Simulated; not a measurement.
**Pb_Ga (−1) in a 54-atom cell of GaN (F-43m)**

Aim: the structure, spin and electronic states of Pb_Ga in GaN (F-43m) with charge −1. The model is a cell of 54 host atoms with 1 Ga taken out and 1 Pb put in.

Main program and level: unnamed code; plane-wave PAW DFT, r2SCAN; relaxation and single points of a defect supercell at fixed charge in a uniform background.

**1. The structure**

The cell holds 54 atoms: 26 Ga, 27 N and 1 Pb. Its edges and angles: a = 9.542 Å, b = 9.542 Å, c = 9.542 Å, α = 60.0°, β = 60.0°, γ = 60.0°. It derives from GaN (space group F-43m). Nearest the centre at fractional (0.333, 0.667, 0.667): Pb35 at 0.00 Å, N30 at 1.95 Å, N18 at 1.95 Å, N34 at 1.95 Å, N36 at 1.95 Å, Ga33 at 3.18 Å, Ga17 at 3.18 Å, Ga29 at 3.18 Å. The cell carries charge −1.

Coordinates:

```xyz
54
Lattice="0.0000 6.7473 6.7473 6.7473 0.0000 6.7473 6.7473 6.7473 0.0000" Properties=species:S:1:pos:R:3 pbc="T T T"
Ga    0.0000    0.0000    0.0000
N     1.1245    1.1245    1.1245
Ga    2.2491    2.2491    0.0000
N     3.3736    3.3736    1.1245
Ga    4.4982    4.4982    0.0000
N     5.6227    5.6227    1.1245
Ga    2.2491    0.0000    2.2491
N     3.3736    1.1245    3.3736
Ga    4.4982    2.2491    2.2491
N     5.6227    3.3736    3.3736
Ga    6.7473    4.4982    2.2491
N     7.8718    5.6227    3.3736
Ga    4.4982    0.0000    4.4982
N     5.6227    1.1245    5.6227
Ga    6.7473    2.2491    4.4982
N     7.8718    3.3736    5.6227
Ga    8.9964    4.4982    4.4982
N    10.1209    5.6227    5.6227
Ga    0.0000    2.2491    2.2491
N     1.1245    3.3736    3.3736
Ga    2.2491    4.4982    2.2491
N     3.3736    5.6227    3.3736
Ga    4.4982    6.7473    2.2491
N     5.6227    7.8718    3.3736
Ga    2.2491    2.2491    4.4982
N     3.3736    3.3736    5.6227
Ga    4.4982    4.4982    4.4982
N     5.6227    5.6227    5.6227
Ga    6.7473    6.7473    4.4982
N     7.8718    7.8718    5.6227
Ga    4.4982    2.2491    6.7473
N     5.6227    3.3736    7.8718
Ga    6.7473    4.4982    6.7473
N     7.8718    5.6227    7.8718
Pb    8.9964    6.7473    6.7473
N    10.1209    7.8718    7.8718
Ga    0.0000    4.4982    4.4982
N     1.1245    5.6227    5.6227
Ga    2.2491    6.7473    4.4982
N     3.3736    7.8718    5.6227
Ga    4.4982    8.9964    4.4982
N     5.6227   10.1209    5.6227
Ga    2.2491    4.4982    6.7473
N     3.3736    5.6227    7.8718
Ga    4.4982    6.7473    6.7473
N     5.6227    7.8718    7.8718
Ga    6.7473    8.9964    6.7473
N     7.8718   10.1209    7.8718
Ga    4.4982    4.4982    8.9964
N     5.6227    5.6227   10.1209
Ga    6.7473    6.7473    8.9964
N     7.8718    7.8718   10.1209
Ga    8.9964    8.9964    8.9964
N    10.1209   10.1209   10.1209
```

The host's dielectric constants go in as inputs: 6.00 for the electrons alone, 10.56 with the ions, computed on the host (DFPT, PBEsol, on the r2SCAN cell), and a cell off the functional's own equilibrium shifts the ionic part.

The cell's shortest repeat is 9.5 Å.

Spin is on, and the cell's moment is fixed at 2 μB.

**2. Geometry, r2SCAN**

Each atom starts 0.05 Å or so off its site in a random direction: a symmetric start keeps its symmetry, and would miss off-centre moves and Jahn–Teller distortions. Forces are taken on a 2×2×2 shifted mesh. The cell holds 1 electron more than the neutral one, with a uniform background that keeps it neutral on the whole. The moment is locked at 2 μB to get this spin state; other moments, where tried, are runs of their own.

File qm1_M2.relax/input.yaml:

```yaml
crystal:
  lattice:
    - [0.0, 6.74729083, 6.74729083]
    - [6.74729083, 0.0, 6.74729083]
    - [6.74729083, 6.74729083, 0.0]
  atoms:
    - { symbol: Ga, position: [0.0, 0.0, 0.0] }
    - { symbol: "N", position: [0.08333333, 0.08333333, 0.08333333] }
    - { symbol: Ga, position: [0.0, 0.0, 0.33333333] }
    - { symbol: "N", position: [0.08333333, 0.08333333, 0.41666667] }
    - { symbol: Ga, position: [0.0, 0.0, 0.66666667] }
    - { symbol: "N", position: [0.08333333, 0.08333333, 0.75] }
    - { symbol: Ga, position: [0.0, 0.33333333, 0.0] }
    - { symbol: "N", position: [0.08333333, 0.41666667, 0.08333333] }
    - { symbol: Ga, position: [0.0, 0.33333333, 0.33333333] }
    - { symbol: "N", position: [0.08333333, 0.41666667, 0.41666667] }
    - { symbol: Ga, position: [0.0, 0.33333333, 0.66666667] }
    - { symbol: "N", position: [0.08333333, 0.41666667, 0.75] }
    - { symbol: Ga, position: [0.0, 0.66666667, 0.0] }
    - { symbol: "N", position: [0.08333333, 0.75, 0.08333333] }
    - { symbol: Ga, position: [0.0, 0.66666667, 0.33333333] }
    - { symbol: "N", position: [0.08333333, 0.75, 0.41666667] }
    - { symbol: Ga, position: [0.0, 0.66666667, 0.66666667] }
    - { symbol: "N", position: [0.08333333, 0.75, 0.75] }
    - { symbol: Ga, position: [0.33333333, 0.0, 0.0] }
    - { symbol: "N", position: [0.41666667, 0.08333333, 0.08333333] }
    - { symbol: Ga, position: [0.33333333, 0.0, 0.33333333] }
    - { symbol: "N", position: [0.41666667, 0.08333333, 0.41666667] }
    - { symbol: Ga, position: [0.33333333, 0.0, 0.66666667] }
    - { symbol: "N", position: [0.41666667, 0.08333333, 0.75] }
    - { symbol: Ga, position: [0.33333333, 0.33333333, 0.0] }
    - { symbol: "N", position: [0.41666667, 0.41666667, 0.08333333] }
    - { symbol: Ga, position: [0.33333333, 0.33333333, 0.33333333] }
    - { symbol: "N", position: [0.41666667, 0.41666667, 0.41666667] }
    - { symbol: Ga, position: [0.33333333, 0.33333333, 0.66666667] }
    - { symbol: "N", position: [0.41666667, 0.41666667, 0.75] }
    - { symbol: Ga, position: [0.33333333, 0.66666667, 0.0] }
    - { symbol: "N", position: [0.41666667, 0.75, 0.08333333] }
    - { symbol: Ga, position: [0.33333333, 0.66666667, 0.33333333] }
    - { symbol: "N", position: [0.41666667, 0.75, 0.41666667] }
    - { symbol: Pb, position: [0.33333333, 0.66666667, 0.66666667] }
    - { symbol: "N", position: [0.41666667, 0.75, 0.75] }
    - { symbol: Ga, position: [0.66666667, 0.0, 0.0] }
    - { symbol: "N", position: [0.75, 0.08333333, 0.08333333] }
    - { symbol: Ga, position: [0.66666667, 0.0, 0.33333333] }
    - { symbol: "N", position: [0.75, 0.08333333, 0.41666667] }
    - { symbol: Ga, position: [0.66666667, 0.0, 0.66666667] }
    - { symbol: "N", position: [0.75, 0.08333333, 0.75] }
    - { symbol: Ga, position: [0.66666667, 0.33333333, 0.0] }
    - { symbol: "N", position: [0.75, 0.41666667, 0.08333333] }
    - { symbol: Ga, position: [0.66666667, 0.33333333, 0.33333333] }
    - { symbol: "N", position: [0.75, 0.41666667, 0.41666667] }
    - { symbol: Ga, position: [0.66666667, 0.33333333, 0.66666667] }
    - { symbol: "N", position: [0.75, 0.41666667, 0.75] }
    - { symbol: Ga, position: [0.66666667, 0.66666667, 0.0] }
    - { symbol: "N", position: [0.75, 0.75, 0.08333333] }
    - { symbol: Ga, position: [0.66666667, 0.66666667, 0.33333333] }
    - { symbol: "N", position: [0.75, 0.75, 0.41666667] }
    - { symbol: Ga, position: [0.66666667, 0.66666667, 0.66666667] }
    - { symbol: "N", position: [0.75, 0.75, 0.75] }
  host:
    repeats: [3, 3, 3]
    atoms:
      - { symbol: Ga, position: [0.0, 0.0, 0.0] }
      - { symbol: "N", position: [0.25, 0.25, 0.25] }
total_charge: -1
basis:
  ecutwfc: 500
  xc_grid: 2
hamiltonian:
  xc: r2scan
  pseudopotentials: { kind: paw, paw: { folder: soft_1 } }
kpoints:
  mp_grid: { grid: [2, 2, 2], shift: [0.5, 0.5, 0.5] }
magnetization:
  spin_polarized: true
  initial_magnetization: 2
  spin_locking: { lock_magnetization: hard }
scf:
  occupations: { method: fixed }
  max_iter: 100
output:
  forces: true
  charged_corrections:
    epsilon: 6.0
    static_epsilon: 10.56
    defect_position: [0.333333, 0.666667, 0.666667]
relax:
  f_tol: 0.02
  max_steps: 80
  random_displacement: { amplitude: 0.05, seed: 2920 }
checkpoint:
  write: "../qm1_M2.relax.run"
  compress: false
  write_wavefunctions: true
  write_every: 100000
```

On the command line:

```console
$ dft run input.yaml --threads 4 --pin off --max-ram 15073MiB --backend cpu --events-out ev --progress --plain --runs-dir out
```

Numbers of over 12 decimals in the logs are rounded to 6 here.

Output:

```text
[... repeated set-up lines and file paths are left out, and long positions are rounded to six places ...]
Warning: This run holds its total moment fixed (magnetization.spin_locking.lock_magnetization: hard) and mixes its density by anderson or broyden (scf.mixing.algorithm, typed or taken by auto). [...]
Engine: dft, aarch64-unknown-linux-gnu
Pseudopotentials: kind: paw
Pseudopotential: Ga, paw, valence charge 13, recommended cutoff 500 eV (meta_gga), soft_1/Ga.paw
Pseudopotential: N, paw, valence charge 5, recommended cutoff 500 eV (meta_gga), soft_1/N.paw
Pseudopotential: Pb, paw, valence charge 14, recommended cutoff 500 eV (meta_gga), soft_1/Pb.paw
Functional definition: r2SCAN
  parameter k0 = 0.174
  parameter k1 = 0.065
  parameter a1 = 4.9479
  exchange = r2scan_x(k0 = k0, k1 = k1, a1 = a1)
  correlation = r2scan_c
Crystal: 54 atoms, lattice volume = 614.353 Å³
Basis set: ecut = 500 eV, 15593 PW (Γ), exchange–correlation on 144×144×144 points (8 copies of the dense FFT grid, shifted against one another)
Bands: 299, of which v1, the nominal top of the filled ones, is band 244 counted from 1 (243 counted from 0)
Symmetry: 1 space group operations
k-points: 4 of 8 (time reversal used)
Non-local potential: Ga, projectors of the file, l = 0: 2, l = 1: 2, l = 2: 3, l = 3: 1
Non-local potential: N, projectors of the file, l = 0: 2, l = 1: 2, l = 2: 1
Non-local potential: Pb, projectors of the file, l = 0: 2, l = 1: 2, l = 2: 2, l = 3: 1
PAW form: soft (Blöchl's): semilocal exchange-correlation on the pseudo side does not see the compensation charge
PAW frozen core: Ga, regenerated for the run's functional (the file was generated under x = pbe(κ = 0.804, μ = 0.219515), c = pbe(β = 0.066725))
PAW frozen core: N, regenerated for the run's functional (the file was generated under x = pbe(κ = 0.804, μ = 0.219515), c = pbe(β = 0.066725))
PAW frozen core: Pb, regenerated for the run's functional (the file was generated under x = pbe(κ = 0.804, μ = 0.219515), c = pbe(β = 0.066725))
PAW one-centre angular grid: Ga, 590 points (default); XC on 160 Gauss nodes
PAW one-centre angular grid: N, 302 points (default); XC on 160 Gauss nodes
PAW one-centre angular grid: Pb, 590 points (default); XC on 160 Gauss nodes
Initial density: superposition of atomic densities (chi_scale 0.1, normalization cell, long waves kept (reshape's long-wave potential 0.29 eV rms))
Starting moments: Σ|m| = 2 μB on 54 of 54 sites
Initial wavefunctions: pseudopotential atomic-orbital guess
Functional: x = r2scan, c = r2scan; τ floored in thin density (d = 2e-4 eV/Å³)
SCF iter   1: F=—  HF=-120886.654884 eV  |F-HF|=—  |Δ(HF+E_count)|=         —  Δρ=5.82e-2 (↑5.43e-2 ↓5.82e-2)  dr2=7.36e1  dr2_τ=2.07e0  dr2_m=9.88e-2  M=2.000 μB ∫|m|=2.074 μB  β_m=1.20  ethr=3.10e-3  ⟨swp⟩=5.0  Hψ=6955  notcnv=0  defer=407
preconditioner: auto → Resta (q_TF=auto, 2.626 Å⁻¹)  ε∞=4.5  [insulator: Δε(μ)=0.224 eV  Ē_g=17.804 eV  n_scr=168 (ndim 8)  ℏωp=33.1 eV  f_vac=0.000  ε∞_Penn≈4.5]
spin=Collinear: Resta preconditioning applied to the charge; magnetization (m = ρ↑ − ρ↓) channel mixes plain (no charge-response kernel on spin).
SCF iter   2: F=—  HF=-120874.768615 eV  |F-HF|=—  |Δ(HF+E_count)|=    1.19e1  Δρ=3.58e-2 (↑3.58e-2 ↓3.48e-2)  dr2=2.59e1  dr2_τ=1.05e-1  dr2_m=4.89e-3  M=2.000 μB ∫|m|=2.133 μB  β_m=1.20  ethr=3.10e-3  ⟨swp⟩=2.5  Hψ=3936  notcnv=0  defer=411  κ⁻¹=1.0e0(r=1)
SCF iter   3: F=—  HF=-120872.484906 eV  |F-HF|=—  |Δ(HF+E_count)|=    2.28e0  Δρ=1.70e-2 (↑1.67e-2 ↓1.70e-2)  dr2=3.88e0  dr2_τ=2.40e-2  dr2_m=5.86e-3  M=2.000 μB ∫|m|=2.078 μB  β_m=1.20  ethr=3.10e-3  ⟨swp⟩=3.9  Hψ=4023  notcnv=0  defer=415  κ⁻¹=7.6e-2(r=2)
SCF iter   4: F=—  HF=-120872.491517 eV  |F-HF|=—  |Δ(HF+E_count)|=   6.61e-3  Δρ=9.97e-3 (↑9.97e-3 ↓9.58e-3)  dr2=1.24e0  dr2_τ=1.20e-2  dr2_m=7.30e-4  M=2.000 μB ∫|m|=2.061 μB  β_m=1.20  ethr=7.94e-4  ⟨swp⟩=2.9  Hψ=3085  notcnv=0  defer=424  κ⁻¹=1.1e-2(r=3)
SCF iter   5: F=—  HF=-120872.402602 eV  |F-HF|=—  |Δ(HF+E_count)|=   8.89e-2  Δρ=1.97e-3 (↑1.97e-3 ↓1.84e-3)  dr2=7.35e-2  dr2_τ=6.24e-4  dr2_m=2.03e-3  M=2.000 μB ∫|m|=2.072 μB  β_m=1.20  ethr=2.54e-4  ⟨swp⟩=3.5  Hψ=2696  notcnv=0  defer=424  κ⁻¹=4.8e-4(r=4)
SCF iter   6: F=—  HF=-120872.430681 eV  |F-HF|=—  |Δ(HF+E_count)|=   2.81e-2  Δρ=1.58e-3 (↑1.25e-3 ↓1.58e-3)  dr2=2.60e-2  dr2_τ=2.02e-4  dr2_m=4.64e-4  M=2.000 μB ∫|m|=2.076 μB  β_m=1.20  ethr=1.51e-5  ⟨swp⟩=3.6  Hψ=3974  notcnv=0  defer=424  κ⁻¹=3.3e-4(r=5)
SCF iter   7: F=—  HF=-120872.447462 eV  |F-HF|=—  |Δ(HF+E_count)|=   1.68e-2  Δρ=8.02e-4 (↑7.95e-4 ↓8.02e-4)  dr2=6.25e-3  dr2_τ=6.19e-5  dr2_m=2.40e-4  M=2.000 μB ∫|m|=2.074 μB  β_m=1.20  ethr=5.32e-6  ⟨swp⟩=3.2  Hψ=3877  notcnv=0  defer=424  κ⁻¹=5.4e-5(r=6)
SCF iter   8: F=—  HF=-120872.450999 eV  |F-HF|=—  |Δ(HF+E_count)|=   3.54e-3  Δρ=2.62e-4 (↑2.58e-4 ↓2.62e-4)  dr2=9.31e-4  dr2_τ=8.66e-6  dr2_m=9.98e-6  M=2.000 μB ∫|m|=2.071 μB  β_m=1.20  ethr=1.28e-6  ⟨swp⟩=2.1  Hψ=4353  notcnv=0  defer=424  κ⁻¹=1.7e-5(r=7)
SCF iter   9: F=—  HF=-120872.450956 eV  |F-HF|=—  |Δ(HF+E_count)|=   4.32e-5  Δρ=1.16e-4 (↑1.10e-4 ↓1.16e-4)  dr2=2.08e-4  dr2_τ=2.92e-6  dr2_m=1.16e-5  M=2.000 μB ∫|m|=2.072 μB  β_m=1.20  ethr=1.91e-7  ⟨swp⟩=2.1  Hψ=3300  notcnv=0  defer=424  κ⁻¹=5.0e-6(r=8)
[...]
relax step   6: F+E_penalty+E_count = -120876.41981525 eV  Δ(F+E_penalty+E_count) = -3.866e-3 eV  max|allowed force component| = 2.177e-2 eV/Å  Δτ_max = 0.0227 Å  (8 SCF iters, dr2 threshold 5.34e-7 eV, accepted)
[...]
relax step   7: F+E_penalty+E_count = -120876.42001406 eV  Δ(F+E_penalty+E_count) = -1.988e-4 eV  max|allowed force component| = 6.394e-3 eV/Å  Δτ_max = 0.0029 Å  (7 SCF iters, accepted)
NSCF: frozen V_eff on 4 k-points
the band table was solved once a step of the walk had ended and its energy, with any forces and stress, was formed, with the checks that follow a solve (9468 applications of the Hamiltonian). They found nothing against the state; [...]
iter 1 solved again at ethr=5.81e-12 eV; its pass at ethr=3.10e-3 eV (dr2=2.83e-8 eV) is discarded
SCF iter   1: F=—  HF=-120876.420014 eV  |F-HF|=—  |Δ(HF+E_count)|=         —  Δρ=1.29e-6 (↑1.29e-6 ↓1.13e-6)  dr2=2.83e-8  dr2_τ=2.17e-10  dr2_m=5.81e-10  M=2.000 μB ∫|m|=2.191 μB  β_m=1.20  ethr=5.81e-12  ⟨swp⟩=1.0  Hψ=6640  notcnv=0
SCF iter   2: F=-120876.420014 eV  HF=-120876.420014 eV  |F-HF|=1.17e-8  |Δ(HF+E_count)|=   1.11e-8  Δρ=8.48e-7 (↑8.22e-7 ↓8.48e-7)  dr2=1.58e-8  dr2_τ=8.06e-11  dr2_m=2.10e-11  M=2.000 μB ∫|m|=2.191 μB  ethr=5.80e-12  ⟨swp⟩=2.5  Hψ=4380  notcnv=0
SCF 8 converged in 2 iterations: F = -120876.420014 eV  dr2 = 1.58e-8
NSCF: frozen V_eff on 4 k-points
the band table was solved once a step of the walk had ended and its energy, with any forces and stress, was formed, with the checks that follow a solve (7200 applications of the Hamiltonian). They found nothing against the state; [...]
SCF converged after 2 iterations
Stability not checked: this state was not tested for a lower state beside it, because the mixer in use, unlike msr1, does not test its closes by its own steps (another_mixer; see scf.mixing.algorithm and scf.lower_state_search)
Magnetization: 2.0000 μB (245.0000 up, 243.0000 down)
Absolute magnetization: 2.1195 μB (∫|ρ↑−ρ↓|, with the PAW one-centre terms)
Spin contamination: 0.0074 ħ² per cell (⟨S²⟩ above its minimum at these occupations)
Per-site moments (μB) at R_I (Å): [(0.00390128, 0.802957), (0.018020, 0.803293), (0.00364374, 0.803516), [... 51 left out ...]
Free energy (F): -120876.420014 eV
Harris-Foulkes:  -120876.420014 eV  (|F-HF|=1.17e-8)
Internal energy: -120876.420014 eV  (E = F + TS)
E sigma→0 (E₀):  -120876.420014 eV
Fermi energy:    12.895223 (↑ 13.520208, ↓ 9.780326) eV
--- Per-component energies (eV) ---
  E_band       = -270.481150
  E_kinetic    = 6714.817128
  E_local      = -37612.296167  (includes V_loc(G=0)·N_el)
  E_nonlocal   = -1031.989943
  E_hartree    = 23699.774321
  E_xc         = -3282.425068
  E_vxc        = -3900.899100  (∫ρ·V_xc dr)
  E_paw        = -66229.773687  (= ΣΔE_a)
  E_vpaw       = -12055.269769  (= ΣTr[D̂ρ^β])
  E_aug_tail   = 0.000441  (compensation charges beyond the density's cutoff)
  E_vtau       = 215.608249  (kinetic-family band-sum trace: ∫τ·v_τ [+ j·A + Jᵃ·Aᵃ] dr)
  E_ewald      = -43117.714393
  E_core_change = -16.812647  (= ΣΔE_core)
  E_smearing   = -0.000000  (= −TS)
  E_closure    = -0.000000  (closes the sum)
  E_deformation_potential = -18.398760  (in the stress; not in F)
  Σ components = -120876.420014   (vs F -120876.420014, Δ=0.00e0)
--- Forces (eV/Å), atoms counted from 1 ---
  atom   1  Ga    -0.00319313    -0.00083699    -0.00114093
  atom   2  N     -0.00022641     0.00089467    -0.00022032
  [... 14 atoms left out ...]
  atom  17  Ga     0.00101910     0.00115504     0.00105194
  atom  18  N     -0.00248811    -0.00092086     0.00083416
  [... 6 atoms left out ...]
  atom  25  Ga     0.00162389    -0.00122461     0.00010477
  [... 3 atoms left out ...]
  atom  29  Ga     0.00251298    -0.00056481     0.00031784
  atom  30  N     -0.00374118    -0.00015077    -0.00219154
  [... 2 atoms left out ...]
  atom  33  Ga    -0.00041614    -0.00153556     0.00078981
  atom  34  N      0.00013245     0.00017010    -0.00209794
  atom  35  Pb     0.00637057     0.00283283    -0.00116225
  atom  36  N      0.00023023    -0.00231977     0.00024009
  [... 10 atoms left out ...]
  atom  47  Ga     0.00225048    -0.00058893    -0.00034788
  [... 7 atoms left out ...]
  max |Σ_I F_I| component: 6.00e-3 eV/Å
--- Charged-cell corrections in eV (Makov–Payne, q = -1.000 e, ε = 10.560) ---
  F (periodic)     = -120876.420014  (uncorrected; the corrections below are reported, never added to it)
  E_corr1          = +0.231646  (monopole, q²α_M/2εL)
  F Makov-Payne    = -120876.188368  (F + E_corr1; no measured alignment; for a localised charge, not one spread in a band: unchecked)
  no potential alignment in this run, which stands beside a crystal: run the host's input off dft write-host-input, and read the two finished runs by dft place-levels (neither reads a slab, a wire or a sheet, whose cell leaves a vacuum)
--- Band table (eV; the first three rows and the last of 8) ---
  k-point 0 ↑: bands = ["-7.0963", "-6.9720", "-6.9712", "-6.9591", [... 291 left out ...] "19.4190", "19.9397", "19.9401", "20.1049"]
  k-point 1 ↑: bands = ["-7.0368", "-6.9775", "-6.9699", "-6.8291", [... 291 left out ...] "19.2697", "19.5163", "19.7287", "19.7840"]
  [... further k-points left out ...]
--- Relaxed structure (7 steps of the walk, 7 accepted, 0 SCFs on fresh bases) ---
  F+E_penalty+E_count = -120876.42001406 eV   max|allowed force component| = 6.394e-3 eV/Å
  atoms:
    - { symbol: Ga, position: [2.216258708669261e-5, -0.000238, 0.000939] }
    - { symbol: N, position: [0.084504, 0.082501, 0.083664] }
    [... 14 atoms left out ...]
    - { symbol: Ga, position: [-0.003784, 0.665712, 0.666902] }
    - { symbol: N, position: [0.049232, 0.760475, 0.761687] }
    [... 6 atoms left out ...]
    - { symbol: Ga, position: [0.333390, 0.329062, 0.004787] }
    [... 3 atoms left out ...]
    - { symbol: Ga, position: [0.333334, 0.328630, 0.666892] }
    - { symbol: N, position: [0.428072, 0.381702, 0.761660] }
    [... 2 atoms left out ...]
    - { symbol: Ga, position: [0.333325, 0.665700, 0.329793] }
    - { symbol: N, position: [0.428131, 0.760509, 0.382708] }
    - { symbol: Pb, position: [0.334981, 0.667405, 0.668422] }
    - { symbol: N, position: [0.430292, 0.762658, 0.763885] }
    [... 10 atoms left out ...]
    - { symbol: Ga, position: [0.671217, 0.329067, 0.666950] }
    [... 7 atoms left out ...]
```

The job ended after 16 min (4 threads of Arm Neoverse V1, shared host; peak memory 6.2 GiB; 61 min of CPU time).

Relaxation path:

```tsv
step	energy less that of the first step (eV)	largest force component (eV/Å)
1	0.0000	4.0813
2	-3.2056	1.4187
3	-3.6259	1.2372
4	-3.9646	0.0897
5	-3.9648	0.0924
6	-3.9686	0.0218
7	-3.9688	0.0064
```

The atoms that moved most (Å, from the sites as typed, ahead of the random displacement, the mean shift of all atoms taken out):

```tsv
atom	dx	dy	dz	length
N36	0.178	0.178	0.178	0.308
N34	-0.159	-0.159	0.149	0.270
N18	0.148	-0.159	-0.159	0.269
N30	-0.158	0.148	-0.159	0.269
Ga31	0.033	0.033	-0.005	0.047
Ga23	0.033	-0.004	0.033	0.047
Ga53	-0.005	0.033	0.033	0.046
Ga33	-0.032	-0.031	-0.006	0.045
```

The largest force component ends at 0.0064 eV/Å, within the tolerance of 0.02 eV/Å. The energy fell by 3.97 eV, counted from the randomly displaced start.

Neighbours of Pb35 at the end:

```tsv
atom	distance (Å)
N30	2.226
N34	2.226
N18	2.227
N36	2.228
Ga23	3.204
Ga53	3.204
Ga31	3.205
Ga21	3.218
Ga51	3.218
Ga5	3.218
Ga47	3.219
Ga13	3.219
Ga25	3.219
Ga33	3.247
Ga29	3.248
Ga17	3.248
```

[end of part 1 of 2]

[Logs are printed without paths, hosts, clocks, repeated set-up lines and the standing remarks that a program may print on its own settings, such as how far it seeks lower states.]

[Hosts, paths, dates, database ids (printed as entryN), source tags and the programs' standing remarks are cut or masked in the printed files.]

[A defect's name tells the site on which it was built; relaxed atoms can leave that site.]

[For some hosts the program warned that the k-mesh of the response run may be too coarse for force constants and the static dielectric constant; such warnings are not shown here.]
